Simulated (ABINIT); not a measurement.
NaCl (Fm-3m), treated twice.

The database entry behind the starting cell differs from later determinations by our own check (an axis about 0.4 % short against later determinations), so it need not match the best structure at ambient conditions.

```
Na Cl
1.0
     0.00000    2.81000    2.81000
     2.81000    0.00000    2.81000
     2.81000    2.81000    0.00000
Na Cl
1 1
Cartesian
  0.0000 0.0000 0.0000
  2.8100 2.8100 2.8100
```

The cell and positions come from the Crystallography Open Database and are kept as given unless a step says otherwise.

The first (ABINIT, G0W0 on PBE, norm-conserving files, 4×4×4 mesh, 80 bands, screening to 136.1 eV, Godby-Needs plasmon pole) moved the gap on the mesh from 5.15 eV to 7.99 eV.

What gap does the second give (ABINIT, self-consistent COHSEX on PBE, norm-conserving files, 4×4×4 mesh, 80 bands, screening to 136.1 eV, static, carried to self-consistency)?

10.51 eV, that is +2.52 eV from the first. The static self-energy lacks the factor Z, and iterating it weakens the screening, so it overshoots.

The 4×4×4 mesh is coarse for this cell, which bears on the long-range parts of exchange and screening.

In the updated screening the q = 0 part is built from Kohn-Sham bands under a rigid shift, the other q from the quasiparticle levels.

Measured cost of this study's runs, whether or not they are used above (ABINIT, PBE, NaCl, 2 atoms, cutoff 38 Ha), all on 8 MPI ranks of Arm Neoverse V2, shared host:

| run | k-mesh | bands | screening cutoff | frequencies | runs | wall time |
| --- | --- | --- | --- | --- | --- | --- |
| SCF | 6×6×6 | – | – | – | 1 | 4.8 s |
| states at fixed density | 4×4×4 | 88 | – | – | 1 | 8.3 s |
| screening | 4×4×4 | 80 | 5 Ha | plasmon pole | 1 | 7.4 s |
| G0W0 self-energy | 4×4×4 | 80 | 5 Ha | plasmon pole | 1 | 2.9 s |
| self-consistent COHSEX self-energy, one cycle | 4×4×4 | 80 | 5 Ha | – | 8 | 47 to 51 s each |
| screening, one cycle | 4×4×4 | 80 | 5 Ha | – | 14 | 2.7 to 6.7 s each |

Each time is that of one step. Some steps read the files of earlier runs, which need not all be listed here.

[Paths, hosts, dates, memory and timing lines, banners, echoed tables and standing remarks are left out of the program output.]

[Logs are printed without paths, hosts, clocks, repeated set-up lines and the standing remarks that a program may print on its own settings, such as how far it seeks lower states.]

[Runs of the session that timed out or met a known fault of the program may be left out.]

[Hosts, paths, dates, database ids (printed as entryN), source tags and the programs' standing remarks are cut or masked in the printed files.]

[G0W0 gaps are taken among the corrected bands and points alone; a level outside them can change the order at an edge.]

[Where the unnamed code stands beside ABINIT at settings called matched, ABINIT's density can come from a denser mesh and the files from another edition; pairs whose starting gaps differed by over 0.03 eV were left out, so agreement reads better than it is.]
